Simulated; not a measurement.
# Lu_Zn (+1) in a 72-atom cell of ZnCl2 (I-42d)

How does the lattice of ZnCl2 (I-42d) respond to Lu_Zn at charge +1, and which states lie at the filling edge? The model is a cell of 72 host atoms with 1 Zn taken out and 1 Lu put in.

Program: an electronic-structure code. Level of theory: plane-wave PAW DFT, PBEsol; relaxation and single points of a defect supercell at fixed charge in a uniform background. Results are calculated unless marked as measured.

### Step 1. Starting point

The cell holds 72 atoms: 23 Zn, 48 Cl and 1 Lu. Its edges and angles: a = 12.697 Å, b = 12.697 Å, c = 19.045 Å, α = 127.7°, β = 127.7°, γ = 77.2°. It derives from ZnCl2 (space group I-42d). Nearest the centre at fractional (0.375, 0.625, 0.500): Lu25 at 0.00 Å, Cl28 at 2.27 Å, Cl63 at 2.27 Å, Cl11 at 2.27 Å, Cl30 at 2.27 Å, Zn50 at 3.74 Å, Zn26 at 3.74 Å, Zn62 at 3.74 Å. The cell carries charge +1.

Known beforehand: the electronic dielectric constant, (2.95, 2.95, 3.06), and the static one, (4.67, 4.67, 6.19), computed on the host (DFPT, PBEsol).

The cell's shortest repeat is 12.7 Å.

### Step 2. Geometry, PBEsol

Each atom starts 0.03 Å or so off its site in a random direction. Forces are taken at one point at (¼, ¼, ¼). The cell holds 1 electron fewer than the neutral one, with a uniform background that keeps it neutral on the whole.

Input file qp1.relax/input.yaml:

```yaml
crystal:
  lattice:
    - [-5.59994507, 5.59994507, 9.92403999]
    - [5.59994507, -5.59994507, 9.92403999]
    - [8.3999176, 8.3999176, -14.88605998]
  atoms:
    - { symbol: Zn, position: [0.375, 0.125, 0.16666667] }
    - { symbol: Zn, position: [0.0, 0.0, 0.0] }
    - { symbol: Cl, position: [0.05164245, 0.0625, 0.1594283] }
    - { symbol: Cl, position: [0.4375, 0.17664245, 0.32609497] }
    - { symbol: Cl, position: [0.1875, 0.44835755, 0.00723837] }
    - { symbol: Cl, position: [0.32335755, 0.3125, 0.17390503] }
    - { symbol: Zn, position: [0.375, 0.125, 0.5] }
    - { symbol: Zn, position: [0.0, 0.0, 0.33333333] }
    - { symbol: Cl, position: [0.05164245, 0.0625, 0.49276163] }
    - { symbol: Cl, position: [0.4375, 0.17664245, 0.6594283] }
    - { symbol: Cl, position: [0.1875, 0.44835755, 0.3405717] }
    - { symbol: Cl, position: [0.32335755, 0.3125, 0.50723837] }
    - { symbol: Zn, position: [0.375, 0.125, 0.83333333] }
    - { symbol: Zn, position: [0.0, 0.0, 0.66666667] }
    - { symbol: Cl, position: [0.05164245, 0.0625, 0.82609497] }
    - { symbol: Cl, position: [0.4375, 0.17664245, 0.99276163] }
    - { symbol: Cl, position: [0.1875, 0.44835755, 0.67390503] }
    - { symbol: Cl, position: [0.32335755, 0.3125, 0.8405717] }
    - { symbol: Zn, position: [0.375, 0.625, 0.16666667] }
    - { symbol: Zn, position: [0.0, 0.5, 0.0] }
    - { symbol: Cl, position: [0.05164245, 0.5625, 0.1594283] }
    - { symbol: Cl, position: [0.4375, 0.67664245, 0.32609497] }
    - { symbol: Cl, position: [0.1875, 0.94835755, 0.00723837] }
    - { symbol: Cl, position: [0.32335755, 0.8125, 0.17390503] }
    - { symbol: Lu, position: [0.375, 0.625, 0.5] }
    - { symbol: Zn, position: [0.0, 0.5, 0.33333333] }
    - { symbol: Cl, position: [0.05164245, 0.5625, 0.49276163] }
    - { symbol: Cl, position: [0.4375, 0.67664245, 0.6594283] }
    - { symbol: Cl, position: [0.1875, 0.94835755, 0.3405717] }
    - { symbol: Cl, position: [0.32335755, 0.8125, 0.50723837] }
    - { symbol: Zn, position: [0.375, 0.625, 0.83333333] }
    - { symbol: Zn, position: [0.0, 0.5, 0.66666667] }
    - { symbol: Cl, position: [0.05164245, 0.5625, 0.82609497] }
    - { symbol: Cl, position: [0.4375, 0.67664245, 0.99276163] }
    - { symbol: Cl, position: [0.1875, 0.94835755, 0.67390503] }
    - { symbol: Cl, position: [0.32335755, 0.8125, 0.8405717] }
    - { symbol: Zn, position: [0.875, 0.125, 0.16666667] }
    - { symbol: Zn, position: [0.5, 0.0, 0.0] }
    - { symbol: Cl, position: [0.55164245, 0.0625, 0.1594283] }
    - { symbol: Cl, position: [0.9375, 0.17664245, 0.32609497] }
    - { symbol: Cl, position: [0.6875, 0.44835755, 0.00723837] }
    - { symbol: Cl, position: [0.82335755, 0.3125, 0.17390503] }
    - { symbol: Zn, position: [0.875, 0.125, 0.5] }
    - { symbol: Zn, position: [0.5, 0.0, 0.33333333] }
    - { symbol: Cl, position: [0.55164245, 0.0625, 0.49276163] }
    - { symbol: Cl, position: [0.9375, 0.17664245, 0.6594283] }
    - { symbol: Cl, position: [0.6875, 0.44835755, 0.3405717] }
    - { symbol: Cl, position: [0.82335755, 0.3125, 0.50723837] }
    - { symbol: Zn, position: [0.875, 0.125, 0.83333333] }
    - { symbol: Zn, position: [0.5, 0.0, 0.66666667] }
    - { symbol: Cl, position: [0.55164245, 0.0625, 0.82609497] }
    - { symbol: Cl, position: [0.9375, 0.17664245, 0.99276163] }
    - { symbol: Cl, position: [0.6875, 0.44835755, 0.67390503] }
    - { symbol: Cl, position: [0.82335755, 0.3125, 0.8405717] }
    - { symbol: Zn, position: [0.875, 0.625, 0.16666667] }
    - { symbol: Zn, position: [0.5, 0.5, 0.0] }
    - { symbol: Cl, position: [0.55164245, 0.5625, 0.1594283] }
    - { symbol: Cl, position: [0.9375, 0.67664245, 0.32609497] }
    - { symbol: Cl, position: [0.6875, 0.94835755, 0.00723837] }
    - { symbol: Cl, position: [0.82335755, 0.8125, 0.17390503] }
    - { symbol: Zn, position: [0.875, 0.625, 0.5] }
    - { symbol: Zn, position: [0.5, 0.5, 0.33333333] }
    - { symbol: Cl, position: [0.55164245, 0.5625, 0.49276163] }
    - { symbol: Cl, position: [0.9375, 0.67664245, 0.6594283] }
    - { symbol: Cl, position: [0.6875, 0.94835755, 0.3405717] }
    - { symbol: Cl, position: [0.82335755, 0.8125, 0.50723837] }
    - { symbol: Zn, position: [0.875, 0.625, 0.83333333] }
    - { symbol: Zn, position: [0.5, 0.5, 0.66666667] }
    - { symbol: Cl, position: [0.55164245, 0.5625, 0.82609497] }
    - { symbol: Cl, position: [0.9375, 0.67664245, 0.99276163] }
    - { symbol: Cl, position: [0.6875, 0.94835755, 0.67390503] }
    - { symbol: Cl, position: [0.82335755, 0.8125, 0.8405717] }
  host:
    repeats: [2, 2, 3]
    atoms:
      - { symbol: Zn, position: [0.75, 0.25, 0.5] }
      - { symbol: Zn, position: [0.0, 0.0, 0.0] }
      - { symbol: Cl, position: [0.1032849, 0.125, 0.4782849] }
      - { symbol: Cl, position: [0.875, 0.3532849, 0.9782849] }
      - { symbol: Cl, position: [0.375, 0.8967151, 0.0217151] }
      - { symbol: Cl, position: [0.6467151, 0.625, 0.5217151] }
total_charge: 1
basis:
  ecutwfc: 420
  xc_grid: 2
hamiltonian:
  xc: pbesol
kpoints:
  mp_grid: { grid: [1, 1, 1], shift: [0.25, 0.25, 0.25] }
scf:
  occupations: { method: fixed }
  max_iter: 100
output:
  forces: true
  charged_corrections:
    epsilon: [2.95, 2.95, 3.06]
    static_epsilon: [4.67, 4.67, 6.19]
    defect_position: [0.375, 0.625, 0.5]
relax:
  f_tol: 0.02
  max_steps: 80
  random_displacement: { amplitude: 0.03, seed: 6409 }
checkpoint:
  write: "../qp1.relax.run"
  compress: false
  write_wavefunctions: true
  write_every: 100000
```

On the command line:

```console
$ dft run input.yaml --threads 4 --pin off --max-ram 6594MiB --backend cpu --events-out ev --progress --plain --runs-dir out
```

Numbers of over 12 decimals in the logs are rounded to 6 here.

Output:

```text
[... repeated set-up lines and file paths are left out, and long positions are rounded to six places ...]
Engine: dft, aarch64-unknown-linux-gnu
Pseudopotentials: kind: paw
Pseudopotential: Zn, paw, valence charge 12, recommended cutoff 420 eV (normal), Zn.paw
Pseudopotential: Cl, paw, valence charge 7, recommended cutoff 420 eV (normal), Cl.paw
Pseudopotential: Lu, paw, valence charge 25, recommended cutoff 420 eV (normal), Lu.paw
Functional definition: PBEsol
  exchange = pbesol_x
  correlation = pbesol_c
Crystal: 72 atoms, lattice volume = 1867.271 Å³
Basis set: ecut = 420 eV, 36509 PW (Γ), exchange–correlation on 180×180×256 points (8 copies of the dense FFT grid, shifted against one another)
Bands: 390, of which v1, the nominal top of the filled ones, is band 318 counted from 1 (317 counted from 0)
Symmetry: 1 space group operations
k-points: 1
Non-local potential: Zn, projectors of the file, l = 0: 2, l = 1: 2, l = 2: 3, l = 3: 1
Non-local potential: Cl, projectors of the file, l = 0: 2, l = 1: 2, l = 2: 2
Non-local potential: Lu, projectors of the file, l = 0: 3, l = 1: 2, l = 2: 2, l = 3: 3
PAW form: soft (Blöchl's): semilocal exchange-correlation on the pseudo side does not see the compensation charge
PAW frozen core: Zn, regenerated for the run's functional, and the local potential with it (the file was generated under x = pbe(κ = 0.804, μ = 0.219515), c = pbe(β = 0.066725))
PAW frozen core: Cl, regenerated for the run's functional, and the local potential with it (the file was generated under x = pbe(κ = 0.804, μ = 0.219515), c = pbe(β = 0.066725))
PAW frozen core: Lu, regenerated for the run's functional, and the local potential with it (the file was generated under x = pbe(κ = 0.804, μ = 0.219515), c = pbe(β = 0.066725))
PAW one-centre angular grid: Zn, 590 points (default); XC on 64 Gauss nodes
PAW one-centre angular grid: Cl, 110 points (default); XC on 64 Gauss nodes
PAW one-centre angular grid: Lu, 590 points (default); XC on 64 Gauss nodes
Initial density: superposition of atomic densities (neutral atoms scaled as one to the charged cell's electrons: chi_scale 0, normalization atom), corrected by the library's trained network
Initial wavefunctions: pseudopotential atomic-orbital guess
Functional: x = pbesol(κ = 0.804, μ = 0.123457), c = pbesol(β = 0.046)
SCF iter   1: F=—  HF=-141076.914333 eV  |F-HF|=—  |Δ(HF+E_count)|=         —  Δρ=4.69e-3  dr2=6.96e-1  ethr=1.77e-3  ⟨swp⟩=5.0  Hψ=1342  notcnv=0  defer=68
preconditioner: auto → Resta (q_TF=auto, 2.280 Å⁻¹)  ε∞=4.3  [insulator: Δε(μ)=4.160 eV  Ē_g=11.781 eV  n_scr=374 (ndim 8)  ℏωp=21.5 eV  f_vac=0.145  ε∞_Penn≈4.3]
SCF iter   2: F=—  HF=-141076.721684 eV  |F-HF|=—  |Δ(HF+E_count)|=   1.93e-1  Δρ=1.49e-3  dr2=6.90e-2  ethr=1.10e-4  ⟨swp⟩=3.0  Hψ=745  notcnv=0  defer=70
SCF iter   3: F=—  HF=-141076.701166 eV  |F-HF|=—  |Δ(HF+E_count)|=   2.05e-2  Δρ=9.29e-4  dr2=2.13e-2  ethr=1.08e-5  ⟨swp⟩=3.0  Hψ=779  notcnv=0  defer=70
SCF iter   4: F=—  HF=-141076.693634 eV  |F-HF|=—  |Δ(HF+E_count)|=   7.53e-3  Δρ=4.34e-4  dr2=3.41e-3  ethr=3.35e-6  ⟨swp⟩=4.0  Hψ=778  notcnv=0  defer=70
SCF iter   5: F=—  HF=-141076.696600 eV  |F-HF|=—  |Δ(HF+E_count)|=   2.97e-3  Δρ=3.33e-4  dr2=1.37e-3  ethr=5.37e-7  ⟨swp⟩=3.0  Hψ=881  notcnv=0  defer=70
SCF iter   6: F=—  HF=-141076.695957 eV  |F-HF|=—  |Δ(HF+E_count)|=   6.43e-4  Δρ=8.70e-5  dr2=1.45e-4  ethr=2.15e-7  ⟨swp⟩=3.0  Hψ=662  notcnv=0  defer=70
SCF iter   7: F=—  HF=-141076.695975 eV  |F-HF|=—  |Δ(HF+E_count)|=   1.87e-5  Δρ=2.52e-5  dr2=1.77e-5  ethr=2.28e-8  ⟨swp⟩=2.0  Hψ=540  notcnv=0  defer=70
SCF iter   8: F=-141076.696001 eV  HF=-141076.696001 eV  |F-HF|=2.25e-7  |Δ(HF+E_count)|=   2.58e-5  Δρ=1.37e-5  dr2=4.75e-6  ethr=1.57e-9  ⟨swp⟩=4.0  Hψ=1346  notcnv=0
SCF 1 converged in 8 iterations: F = -141076.696001 eV  dr2 = 4.75e-6
  greatest PAW one-centre occupation: 0.998 electrons in one spin orbital (limit 2), on the Lu atom at site 24 (counted from 0), in its partial waves of l = 0
relax step   1: F+E_penalty+E_count = -141076.69600099 eV  Δ(F+E_penalty+E_count) = +0.000e0 eV  max|allowed force component| = 2.110e0 eV/Å  Δτ_max = 0.0000 Å  (8 SCF iters, dr2 threshold 1.00e-5 eV, accepted)
[... the SCF cycles and remarks between the steps are left out from here to the last step ...]
relax step   2: F+E_penalty+E_count = -141078.04463686 eV  Δ(F+E_penalty+E_count) = -1.349e0 eV  max|allowed force component| = 5.290e-1 eV/Å  Δτ_max = 0.1943 Å  (8 SCF iters, dr2 threshold 1.00e-4 eV, accepted)
relax step   3: F+E_penalty+E_count = -141078.13147010 eV  Δ(F+E_penalty+E_count) = -8.683e-2 eV  max|allowed force component| = 2.866e-1 eV/Å  Δτ_max = 0.2000 Å  (9 SCF iters, dr2 threshold 1.75e-5 eV, accepted)
relax step   4: F+E_penalty+E_count = -141078.24671145 eV  Δ(F+E_penalty+E_count) = -1.152e-1 eV  max|allowed force component| = 7.495e-2 eV/Å  Δτ_max = 0.1154 Å  (8 SCF iters, dr2 threshold 5.16e-6 eV, accepted)
SCF iter   1: F=—  HF=-141078.273248 eV  |F-HF|=—  |Δ(HF+E_count)|=         —  Δρ=2.18e-3  dr2=5.00e-2  ethr=7.18e-5  ⟨swp⟩=6.0  Hψ=882  notcnv=0  defer=70
SCF iter   2: F=—  HF=-141078.255576 eV  |F-HF|=—  |Δ(HF+E_count)|=   1.77e-2  Δρ=9.50e-4  dr2=8.20e-3  ethr=7.86e-6  ⟨swp⟩=4.0  Hψ=746  notcnv=0  defer=70
SCF iter   3: F=—  HF=-141078.252861 eV  |F-HF|=—  |Δ(HF+E_count)|=   2.71e-3  Δρ=1.53e-4  dr2=2.85e-4  ethr=1.29e-6  ⟨swp⟩=3.0  Hψ=648  notcnv=0  defer=70
SCF iter   4: F=—  HF=-141078.253065 eV  |F-HF|=—  |Δ(HF+E_count)|=   2.04e-4  Δρ=1.06e-4  dr2=1.47e-4  ethr=4.49e-8  ⟨swp⟩=3.0  Hψ=649  notcnv=0  defer=70
SCF iter   5: F=—  HF=-141078.252970 eV  |F-HF|=—  |Δ(HF+E_count)|=   9.47e-5  Δρ=2.71e-5  dr2=2.56e-5  ethr=2.31e-8  ⟨swp⟩=3.0  Hψ=652  notcnv=0  defer=67
SCF iter   6: F=—  HF=-141078.254364 eV  |F-HF|=—  |Δ(HF+E_count)|=   1.39e-3  Δρ=1.40e-5  dr2=5.23e-6  ethr=4.03e-9  ⟨swp⟩=3.0  Hψ=640  notcnv=0  defer=64
SCF iter   7: F=—  HF=-141078.254363 eV  |F-HF|=—  |Δ(HF+E_count)|=   1.62e-6  Δρ=6.44e-6  dr2=1.49e-6  ethr=8.22e-10  ⟨swp⟩=3.0  Hψ=770  notcnv=0  defer=64
SCF iter   8: F=—  HF=-141078.254363 eV  |F-HF|=—  |Δ(HF+E_count)|=   5.27e-7  Δρ=2.31e-6  dr2=1.91e-7  ethr=2.34e-10  ⟨swp⟩=2.0  Hψ=644  notcnv=0  defer=64
SCF iter   9: F=-141078.254364 eV  HF=-141078.254364 eV  |F-HF|=1.89e-8  |Δ(HF+E_count)|=   1.58e-7  Δρ=6.59e-7  dr2=1.41e-8  ethr=1.57e-11  ⟨swp⟩=4.0  Hψ=1347  notcnv=0
SCF 5 converged in 9 iterations: F = -141078.254364 eV  dr2 = 1.41e-8
relax step   5: F+E_penalty+E_count = -141078.25436357 eV  Δ(F+E_penalty+E_count) = -7.652e-3 eV  max|allowed force component| = 1.649e-2 eV/Å  Δτ_max = 0.0360 Å  (9 SCF iters, accepted)
NSCF: frozen V_eff on 1 k-points
the band table was solved once a step of the walk had ended and its energy, with any forces and stress, was formed, with the checks that follow a solve (1615 applications of the Hamiltonian). They found nothing against the state; [...]
SCF converged after 9 iterations
Free energy (F): -141078.254364 eV
Harris-Foulkes:  -141078.254364 eV  (|F-HF|=1.89e-8)
Internal energy: -141078.254364 eV  (E = F + TS)
E sigma→0 (E₀):  -141078.254364 eV
Fermi energy:    1.228022 eV
--- Per-component energies (eV) ---
  E_band       = -2382.882673
  E_kinetic    = 11121.671705
  E_local      = -76148.927733  (includes V_loc(G=0)·N_el)
  E_nonlocal   = 16200.315869
  E_hartree    = 31206.573795
  E_xc         = -8375.958706
  E_vxc        = -7228.635859  (∫ρ·V_xc dr)
  E_paw        = -79317.172426  (= ΣΔE_a)
  E_vpaw       = -8740.450440  (= ΣTr[D̂ρ^β])
  E_aug_tail   = -0.003892  (compensation charges beyond the density's cutoff)
  E_ewald      = -35788.049046
  E_core_change = 23.296072  (= ΣΔE_core)
  E_smearing   = -0.000000  (= −TS)
  E_closure    = 0.000000  (closes the sum)
  E_deformation_potential = 8.874051  (in the stress; not in F)
  Σ components = -141078.254364   (vs F -141078.254364, Δ=0.00e0)
--- Forces (eV/Å), atoms counted from 1 ---
  atom   1  Zn     0.00470428     0.01101409    -0.00345939
  atom   2  Zn     0.00130617    -0.00064375    -0.00129493
  [... 8 atoms left out ...]
  atom  11  Cl    -0.00402855    -0.00716377     0.00346594
  atom  12  Cl    -0.00811307     0.00065693    -0.00095711
  [... 12 atoms left out ...]
  atom  25  Lu    -0.00446349    -0.00411621    -0.00324355
  atom  26  Zn     0.01422704    -0.00414797     0.01371443
  [... 1 atom left out ...]
  atom  28  Cl     0.00878568     0.00892153     0.00017007
  [... 1 atom left out ...]
  atom  30  Cl     0.00523506    -0.00809303    -0.00384960
  [... 19 atoms left out ...]
  atom  50  Zn     0.00560203     0.01275200    -0.01125267
  [... 11 atoms left out ...]
  atom  62  Zn    -0.00258857    -0.01494973    -0.00752980
  atom  63  Cl    -0.00622040     0.00566243    -0.00145850
  [... 4 atoms left out ...]
  atom  68  Zn    -0.00872826    -0.00039797     0.01111874
  [... 4 atoms left out ...]
  max |Σ_I F_I| component: 7.90e-6 eV/Å
--- Charged-cell corrections in eV (Makov–Payne, q = +1.000 e, ε = [4.670, 4.670, 6.190]) ---
  F (periodic)     = -141078.254364  (uncorrected; the corrections below are reported, never added to it)
  E_corr1          = +0.325132  (monopole, q²α_M/2ε̄L, of the cell on which ε is isotropic)
  F Makov-Payne    = -141077.929231  (F + E_corr1; no measured alignment; for a localised charge, not one spread in a band: unchecked)
  no potential alignment in this run, which stands beside a crystal: run the host's input off dft write-host-input, and read the two finished runs by dft place-levels (neither reads a slab, a wire or a sheet, whose cell leaves a vacuum)
--- Band table (eV) ---
  k-point 0: bands = ["-53.6152", "-24.3943", "-24.3938", "-24.3864", [... 382 left out ...] "9.8256", "9.8962", "9.9486", "9.9898"]
--- Relaxed structure (5 steps of the walk, 5 accepted, 0 SCFs on fresh bases) ---
  F+E_penalty+E_count = -141078.25436357 eV   max|allowed force component| = 1.649e-2 eV/Å
  atoms:
    - { symbol: Zn, position: [0.375297, 0.119283, 0.164900] }
    - { symbol: Zn, position: [0.000166, -0.000881, -0.000989] }
    [... 8 atoms left out ...]
    - { symbol: Cl, position: [0.171578, 0.438641, 0.327687] }
    - { symbol: Cl, position: [0.325847, 0.321334, 0.511734] }
    [... 12 atoms left out ...]
    - { symbol: Lu, position: [0.377143, 0.626743, 0.500625] }
    - { symbol: Zn, position: [-0.023141, 0.493173, 0.321377] }
    [... 1 atom left out ...]
    - { symbol: Cl, position: [0.446829, 0.679902, 0.672848] }
    [... 1 atom left out ...]
    - { symbol: Cl, position: [0.324245, 0.832504, 0.512510] }
    [... 19 atoms left out ...]
    - { symbol: Zn, position: [0.508841, 0.027831, 0.680124] }
    [... 11 atoms left out ...]
    - { symbol: Zn, position: [0.508159, 0.488721, 0.320960] }
    - { symbol: Cl, position: [0.564897, 0.555006, 0.488624] }
    [... 4 atoms left out ...]
    - { symbol: Zn, position: [0.510292, 0.494415, 0.679016] }
    [... 4 atoms left out ...]
```

Run time: 3.5 min. Hardware: 4 threads of Arm Neoverse V2, shared host; peak memory 4.2 GiB; 13 min of CPU time.

Step by step:

```
step  energy less that of the first step (eV)  largest force component (eV/Å)
   1                                   0.0000                          2.1103
   2                                  -1.3486                          0.5290
   3                                  -1.4355                          0.2866
   4                                  -1.5507                          0.0750
   5                                  -1.5584                          0.0165
```

The atoms that moved most (Å, from the sites as typed, ahead of the random displacement):

```
atom      dx      dy      dz  length
Zn50   0.220   0.007   0.165   0.275
Zn62  -0.212   0.005   0.154   0.262
Zn68   0.015   0.193  -0.136   0.237
Zn26  -0.009  -0.192  -0.118   0.226
Cl30   0.152  -0.063   0.130   0.209
Cl63  -0.151   0.082   0.120   0.209
Cl28   0.079   0.147  -0.074   0.182
Cl11  -0.073  -0.143  -0.062   0.172
```

The largest force component ends at 0.0165 eV/Å, within the tolerance of 0.02 eV/Å. The energy fell by 1.56 eV, counted from the randomly displaced start.

Neighbours of Lu25 at the end:

```
atom  distance (Å)
Cl28         2.452
Cl30         2.452
Cl63         2.452
Cl11         2.453
Zn62         3.985
Zn26         3.989
Zn68         3.990
Zn50         3.992
```

(Continued in part 2 of 2.)

[Logs are printed without paths, hosts, clocks, repeated set-up lines and the standing remarks that a program may print on its own settings, such as how far it seeks lower states.]

[Hosts, paths, dates, database ids (printed as entryN), source tags and the programs' standing remarks are cut or masked in the printed files.]

[A defect's name tells the site on which it was built; relaxed atoms can leave that site.]

[For some hosts the program warned that the k-mesh of the response run may be too coarse for force constants and the static dielectric constant; such warnings are not shown here.]
